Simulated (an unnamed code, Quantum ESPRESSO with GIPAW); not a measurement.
# Li16O6S2: NMR lines of the sites in substituted Li2O, part 2 of 2

The unnamed code and Quantum ESPRESSO with GIPAW; PBEsol.

So far. Step 2 (Field gradients): The largest coupling is 6.4 MHz, on S24 (S bound to Li8).

The structure was built from a prototype and need not be the compound's stable phase.

### 3. The SCF step for GIPAW

Level of this step: DFT, PBEsol, plane-wave PAW (pslibrary 1.0.0 recipes), scalar-relativistic, ground state (Quantum ESPRESSO with GIPAW).

The magnetic response is built on the occupied wave functions of its own program, converged tightly since errors pass straight into the currents.

A patched development version of Quantum ESPRESSO. The PAW files were made with ld1.x from the pslibrary 1.0.0 recipes, with GIPAW reconstruction switched on.

Contents of scf.in:

```
&control
  calculation = 'scf'
  prefix = 'x'
  outdir = './tmp/'
  pseudo_dir = './'
/
&system
  ibrav = 0
  nat = 24
  ntyp = 3
  ecutwfc = 50
  ecutrho = 330
  nbnd = 48
  nosym = .true.
/
&electrons
  conv_thr = 1.0d-09
  mixing_beta = 0.7
  electron_maxstep = 100
/
ATOMIC_SPECIES
  Li 6.940 Li.pbesol-sl-kjpaw_psl.1.0.0-gipaw.UPF
  O 15.999 O.pbesol-n-kjpaw_psl.1.0.0-gipaw.UPF
  S 32.060 S.pbesol-n-kjpaw_psl.1.0.0-gipaw.UPF
CELL_PARAMETERS angstrom
  3.40983985 2.16540310 5.67583096
  -3.43036713 2.17795168 5.68489030
  0.00060374 -3.90975703 5.50961544
ATOMIC_POSITIONS crystal
  Li 0.39542394 0.32229155 0.35561775
  Li 0.30900780 0.40437377 0.94253307
  Li 0.41410047 0.91753078 0.34707385
  Li 0.31650182 0.81127844 0.79654896
  Li 0.91425865 0.41751843 0.32432728
  Li 0.81635581 0.31131730 1.07896530
  Li 0.80877911 0.90436586 0.34725076
  Li 0.89562562 0.82224612 0.92964727
  Li 0.19064260 0.09933588 0.05877804
  Li 0.10406107 0.18156740 0.64582575
  Li 0.18312957 0.69252046 0.20476354
  Li 0.08545643 0.58634438 0.65430134
  Li 0.68317130 0.19233612 -0.07697639
  Li 0.58535433 0.08641669 0.67700596
  Li 0.60402135 0.68162433 0.07161927
  Li 0.69083632 0.59912821 0.65436211
  O 0.99976083 0.00188233 -0.00462111
  O 0.98265851 0.49338543 -0.00669674
  O 1.01703858 0.51043967 0.46759841
  O 0.51689874 0.01051516 0.00804632
  O 0.48248181 0.99347951 0.53379104
  O 0.49982851 0.50187825 1.00604798
  S 0.99972611 0.00194823 0.48853057
  S 0.49983972 0.50197072 0.51274569
K_POINTS automatic
  2 2 2 1 1 1
```

Command:

```
mpirun -np 4 pw.x -nk 2 -in scf.in > scf.out
```

The log of the run:

```text
bravais-lattice index     =            0
     lattice parameter (alat)  =      13.1646  a.u.
     unit-cell volume          =    1577.4616 (a.u.)^3
     number of atoms/cell      =           24
     number of atomic types    =            3
     number of electrons       =        96.00
     number of Kohn-Sham states=           48
     kinetic-energy cutoff     =      50.0000  Ry
     charge density cutoff     =     330.0000  Ry
     scf convergence threshold =      1.0E-09
     mixing beta               =       0.7000
     number of iterations used =            8  plain     mixing
     Exchange-correlation= SLA-PW-PSX-PSC
                           (   1   4  10   8   0   0   0)
[...]
Li                3.00     6.94000     Li( 1.00)
     O                 6.00    15.99900     O ( 1.00)
     S                 6.00    32.06000     S ( 1.00)

     No symmetry found
[...]
number of k points=     4
[...]
Dense  grid:   159645 G-vectors     FFT dimensions: (  80,  80,  75)

     Smooth grid:    75349 G-vectors     FFT dimensions: (  60,  60,  60)

     Check: negative core charge=   -0.000003

     Initial potential from superposition of free atoms

     starting charge      95.9231, renormalised to      96.0000
     Starting wfcs are  112 randomized atomic wfcs

     Self-consistent Calculation

     iteration #  1     ecut=    50.00 Ry     beta= 0.70
     Davidson diagonalization with overlap
     ethr =  1.00E-02,  avg # of iterations =  2.0

     total energy              =    -615.52034660 Ry
     estimated scf accuracy    <       3.83537145 Ry

     iteration #  2     ecut=    50.00 Ry     beta= 0.70
     Davidson diagonalization with overlap
     ethr =  4.00E-03,  avg # of iterations =  5.0

     total energy              =    -616.47963231 Ry
     estimated scf accuracy    <       6.92644566 Ry

     iteration #  3     ecut=    50.00 Ry     beta= 0.70
     Davidson diagonalization with overlap
     ethr =  4.00E-03,  avg # of iterations =  6.8

     total energy              =    -617.43649335 Ry
     estimated scf accuracy    <       0.19483220 Ry

     iteration #  4     ecut=    50.00 Ry     beta= 0.70
     Davidson diagonalization with overlap
     ethr =  2.03E-04,  avg # of iterations =  5.8

     total energy              =    -617.72598097 Ry
     estimated scf accuracy    <       0.17458703 Ry

     iteration #  5     ecut=    50.00 Ry     beta= 0.70
     Davidson diagonalization with overlap
     ethr =  1.82E-04,  avg # of iterations =  2.0

     total energy              =    -617.69381961 Ry
     estimated scf accuracy    <       0.09550962 Ry

     iteration #  6     ecut=    50.00 Ry     beta= 0.70
     Davidson diagonalization with overlap
     ethr =  9.95E-05,  avg # of iterations =  3.8

     total energy              =    -617.71371193 Ry
     estimated scf accuracy    <       0.01345127 Ry

[...]
total energy              =    -617.72203352 Ry
[...]
iteration # 17     ecut=    50.00 Ry     beta= 0.70
     Davidson diagonalization with overlap
     ethr =  1.40E-11,  avg # of iterations = 14.0

     total energy              =    -617.72203361 Ry
     estimated scf accuracy    <       0.00000008 Ry

     iteration # 18     ecut=    50.00 Ry     beta= 0.70
     Davidson diagonalization with overlap
     ethr =  1.40E-11,  avg # of iterations =  5.5

     total energy              =    -617.72203360 Ry
     estimated scf accuracy    <       0.00000004 Ry

     iteration # 19     ecut=    50.00 Ry     beta= 0.70
     Davidson diagonalization with overlap
     ethr =  1.40E-11,  avg # of iterations =  5.2

     End of self-consistent calculation
     [one-electron energies left out]

!    total energy              =    -617.72203361 Ry
     total all-electron energy =     -2735.173614 Ry
     estimated scf accuracy    <          3.4E-10 Ry

     The total energy is the sum of the following terms:
     one-electron contribution =    -208.11666612 Ry
     hartree contribution      =     123.55766623 Ry
     xc contribution           =    -112.03348369 Ry
     ewald contribution        =    -277.89576654 Ry
     one-center paw contrib.   =    -143.23378350 Ry

     convergence has been achieved in  19 iterations
[...]
JOB DONE.
```

Hardware: 4 MPI ranks of Intel Xeon Platinum 8488C (Sapphire Rapids), shared host.

### 4. Shieldings

Linear response to a magnetic field of long wavelength gives the induced current, and from it the shielding tensor of every atom at once.

Contents of nmr.in:

```
&inputgipaw
  job = 'nmr'
  prefix = 'x'
  tmp_dir = './tmp/'
  restart_mode = 'from_scratch'
  verbosity = 'low'
  q_gipaw = 0.01
  spline_ps = .true.
  conv_threshold = 1.0d-12
  use_nmr_macroscopic_shape = .false.
  pawproj(1) = .true.
  pawproj(2) = .true.
  pawproj(3) = .true.
/
```

Command:

```
mpirun -np 4 gipaw.x -in nmr.in > nmr.out
```

The log of the run:

```text
[banner, memory and clock lines left out]
[a note of our patched build left out]

     Parallelizing q-star over 1 images

     IMPORTANT: XC functional enforced from input :
     Exchange-correlation= PBESOL
                           (   1   4  10   8   0   0   0)
     Any further DFT definition will be discarded
     Please, verify this is what you really want

     Check: negative core charge=   -0.000003
[...]
alpha_pv=     88.9634 eV

     spline_ps is .false., expect some extrapolation errors

     q-space interpolation up to    60.00 Rydberg

     GIPAW job: nmr
     NMR macroscopic correction: no
[...]
Computing the magnetic susceptibility     isolve=0    ethr=  0.1000E-11
     Starting from scratch
     k-point #    1 of     4      pool #  1
[...]
End of magnetic susceptibility calculation

     f-sum rule (1st term):
           -77.3942          0.0014         -0.0080
             0.0020        -76.7128         -0.1736
            -0.0083         -0.1753        -75.9392

     f-sum rule (2nd term):
            -0.6968          0.0040          0.0029
             0.0040         -0.6556          0.0296
             0.0029          0.0296         -0.6774

     f-sum rule (should be   -77.2529):
           -78.0910          0.0054         -0.0051
             0.0060        -77.3683         -0.1440
            -0.0054         -0.1457        -76.6165

[... susceptibilities left out ...]
     Contributions to the NMR chemical shifts: -------------------------------

     Macroscopic shape contribution in ppm:                    0.00
             0.0000          0.0000          0.0000
             0.0000          0.0000          0.0000
             0.0000          0.0000          0.0000

     Core contribution in ppm:

     Atom  1  Li  pos: (  0.034877  0.024088  0.866423)  core sigma:           0.00
     Atom  2  Li  pos: ( -0.047788 -0.306505  1.327179)  core sigma:           0.00
     Atom  3  Li  pos: ( -0.249086  0.220782  1.360622)  core sigma:           0.00
     Atom  4  Li  pos: ( -0.244499 -0.095032  1.549880)  core sigma:           0.00
     Atom  5  Li  pos: (  0.241936  0.232692  1.342101)  core sigma:           0.00
[...]
Atom 16  Li  pos: (  0.043179  0.034798  1.569289)  core sigma:           0.00
     Atom 17  O   pos: (  0.488424  0.313942  0.812428)  core sigma:         270.50
     Atom 18  O   pos: (  0.238029  0.463452  1.197939)  core sigma:         270.50
     Atom 19  O   pos: (  0.246500  0.213282  1.614978)  core sigma:         270.50
     Atom 20  O   pos: (  0.247828  0.159441  0.436083)  core sigma:         270.50
     Atom 21  O   pos: ( -0.252998  0.160990  1.625984)  core sigma:         270.50
     Atom 22  O   pos: ( -0.002395 -0.252354  1.612449)  core sigma:         270.50
     Atom 23  S   pos: (  0.488417  0.037181  1.202478)  core sigma:         978.84
     Atom 24  S   pos: ( -0.002478  0.024534  1.222390)  core sigma:         978.84

     Bare contribution in ppm:

     Atom  1  Li  pos: (  0.034877  0.024088  0.866423)  bare sigma:          11.81
[...]
Atom  2  Li  pos: ( -0.047788 -0.306505  1.327179)  bare sigma:          11.56
[...]
Atom  3  Li  pos: ( -0.249086  0.220782  1.360622)  bare sigma:          11.97
[...]
Atom  4  Li  pos: ( -0.244499 -0.095032  1.549880)  bare sigma:          12.09
[...]
Atom  5  Li  pos: (  0.241936  0.232692  1.342101)  bare sigma:          11.99
[...]
Atom 16  Li  pos: (  0.043179  0.034798  1.569289)  bare sigma:          11.62
[...]
Atom 17  O   pos: (  0.488424  0.313942  0.812428)  bare sigma:          47.39
[...]
Atom 18  O   pos: (  0.238029  0.463452  1.197939)  bare sigma:          40.23
[...]
Atom 18  O   pos: (  0.238029  0.463452  1.197939)  para_lq sigma:        -215.90
[...]
Atom 19  O   pos: (  0.246500  0.213282  1.614978)  para_lq sigma:        -216.05
[...]
Atom 20  O   pos: (  0.247828  0.159441  0.436083)  para_lq sigma:        -215.90
[...]
Atom 21  O   pos: ( -0.252998  0.160990  1.625984)  para_lq sigma:        -216.07
[...]
Atom 22  O   pos: ( -0.002395 -0.252354  1.612449)  para_lq sigma:        -215.41
[...]
Atom 23  S   pos: (  0.488417  0.037181  1.202478)  para_lq sigma:         113.36
[...]
Atom 24  S   pos: ( -0.002478  0.024534  1.222390)  para_lq sigma:         113.37
[...]
Total NMR chemical shifts in ppm: ---------------------------------------
     (adopting the Simpson convention for anisotropy and asymmetry)-----------

     Atom  1  Li  pos: (  0.034877  0.024088  0.866423)  Total sigma:          77.31
[...]
Li      1    anisotropy:      8.30    eta:    0.1323
[...]
Atom  2  Li  pos: ( -0.047788 -0.306505  1.327179)  Total sigma:          77.07
[...]
Li      2    anisotropy:      9.05    eta:    0.2503
[...]
Atom  3  Li  pos: ( -0.249086  0.220782  1.360622)  Total sigma:          76.91
[...]
Li      3    anisotropy:      6.09    eta:    0.5550
[...]
Atom  4  Li  pos: ( -0.244499 -0.095032  1.549880)  Total sigma:          77.36
[...]
Li      4    anisotropy:     -9.50    eta:    0.8832
[...]
Atom  5  Li  pos: (  0.241936  0.232692  1.342101)  Total sigma:          76.94
[...]
Li      5    anisotropy:      6.23    eta:    0.5531
[...]
Atom  6  Li  pos: (  0.246376 -0.254466  1.772500)  Total sigma:          77.32
[...]
Li      6    anisotropy:     -9.20    eta:    0.9553
[...]
Atom  7  Li  pos: ( -0.049421  0.339246  1.671580)  Total sigma:          77.16
[...]
Li      7    anisotropy:      9.10    eta:    0.2104
[...]
Atom  8  Li  pos: (  0.033575  0.013710  2.135931)  Total sigma:          77.16
[...]
Atom  9  Li  pos: (  0.044404  0.057326  0.282873)  Total sigma:          77.07
[...]
Atom 10  Li  pos: ( -0.038416 -0.273346  0.743721)  Total sigma:          77.31
[...]
Atom 11  Li  pos: ( -0.251353  0.158510  0.876272)  Total sigma:          77.36
[...]
Atom 12  Li  pos: ( -0.246840 -0.157338  1.065581)  Total sigma:          76.91
[...]
Atom 13  Li  pos: (  0.239675  0.315686  0.652683)  Total sigma:          77.32
[...]
Atom 14  Li  pos: (  0.244018 -0.170990  1.082864)  Total sigma:          76.94
[...]
Atom 15  Li  pos: ( -0.039986  0.360656  1.104997)  Total sigma:          77.16
[...]
Atom 16  Li  pos: (  0.043179  0.034798  1.569289)  Total sigma:          77.16
[...]
Atom 17  O   pos: (  0.488424  0.313942  0.812428)  Total sigma:         176.68
[...]
O      17    anisotropy:    -44.11    eta:    0.5571
[...]
Atom 18  O   pos: (  0.238029  0.463452  1.197939)  Total sigma:         151.74
[...]
O      18    anisotropy:     54.50    eta:    0.2069
[...]
Atom 19  O   pos: (  0.246500  0.213282  1.614978)  Total sigma:         157.58
[...]
O      19    anisotropy:     35.00    eta:    0.3548
[...]
Atom 20  O   pos: (  0.247828  0.159441  0.436083)  Total sigma:         151.70
[...]
O      20    anisotropy:     54.62    eta:    0.2012
[...]
Atom 21  O   pos: ( -0.252998  0.160990  1.625984)  Total sigma:         157.55
[...]
O      21    anisotropy:     35.06    eta:    0.3551
[...]
Atom 22  O   pos: ( -0.002395 -0.252354  1.612449)  Total sigma:         176.69
[...]
O      22    anisotropy:    -44.11    eta:    0.5575
[...]
Atom 23  S   pos: (  0.488417  0.037181  1.202478)  Total sigma:         675.94
[...]
S      23    anisotropy:   -240.94    eta:    0.2677
[...]
Atom 24  S   pos: ( -0.002478  0.024534  1.222390)  Total sigma:         675.93
[...]
S      24    anisotropy:   -240.92    eta:    0.2680
[...]
```

This build of gipaw.x prints that it isn't audited and that its numbers are no references by themselves.

The f-sum rule, a check on cutoff and mesh, is missed by at most 0.84 electrons on its diagonal, or 0.03 an atom.

A miss over 0.008 electrons an atom is taken as too large, so these shieldings are not used. Thin k sampling, cutoff and PAW data all enter the sum rule, and none was varied here.

### 5. Sites, surroundings and quadrupolar couplings

The field gradients don't hang on that run, so they can still be read by class. Neighbours count within bond cut-offs, each next neighbour once. C_Q is for 7Li, 17O and 33S.

| atom | surroundings | further | mean bond (Å) | C_Q (MHz) | η_Q |
| --- | --- | --- | --- | --- | --- |
| Li1 (×4) | Li[4] O3S | nearest cations 5 Li | 2.150 | 0.212 | 0.36 |
| Li2 (×4) | Li[4] O3S | nearest cations 5 Li | 2.168 | 0.250 | 0.38 |
| Li3 (×4) | Li[4] O2S2 | nearest cations 8 Li | 2.147 | 0.225 | 0.87 |
| Li4 (×4) | Li[3] O3 | nearest cations 6 Li | 1.994 | -0.222 | 0.96 |
| O17 (×2) | O bound to Li8 | - | 2.048 | -0.95 | 0.94 |
| O18 (×2) | O bound to Li7 | - | 1.991 | 1.09 | 0.69 |
| O19 (×2) | O bound to Li7 | - | 1.990 | 1.10 | 0.69 |
| S23 (×2) | S bound to Li8 | - | 2.429 | 6.36 | 0.42 |

### 6. What came out

| Quantity | Value |
| --- | --- |
| 7Li, Li with 4 neighbours O2S2 | 4 atoms, mean P_Q 0.25 MHz |
| 7Li, Li with 4 neighbours O3S | 8 atoms, mean P_Q 0.24 MHz |
| 7Li, Li with 3 neighbours O3 | 4 atoms, mean P_Q 0.25 MHz |
| 17O, O bound to Li7 | 4 atoms, mean P_Q 1.18 MHz |
| 17O, O bound to Li8 | 2 atoms, mean P_Q 1.08 MHz |
| 33S, S bound to Li8 | 2 atoms, mean P_Q 6.54 MHz |

What this shows: The shieldings were not obtained, since the f-sum rule is missed by 0.84 electrons; the structure and its quadrupolar couplings stand. The cell shrank by 9.4 % in volume. The arrangement drawn keeps symmetry (space group C2/c), so this is one ordered variant and shows little of real disorder. The run imposed no symmetry, so it holds only roughly: small differences between like sites, and small couplings on sites of high symmetry, are numerical noise. In tests on four oxide crystals this set-up gave field gradients 4 to 9 % above those of a second PAW code at oxygen, and 6 % below at Al in corundum. No spans are given, since this mesh lacks the lattice's symmetry.

[Banner, clock, file and message-heading lines were taken out of the pw.x and gipaw.x logs.]

[Logs are printed without paths, hosts, clocks, repeated set-up lines and the standing remarks that a program may print on its own settings, such as how far it seeks lower states.]

[Hosts, paths, dates, database ids (printed as entryN), source tags and the programs' standing remarks are cut or masked in the printed files.]

[Where a shifted k mesh is named, it is that of the shielding runs; field gradients and relaxations by the unnamed code can have run on the unshifted mesh.]

[This study's Quantum ESPRESSO runs used a patched development version (8.0dev).]
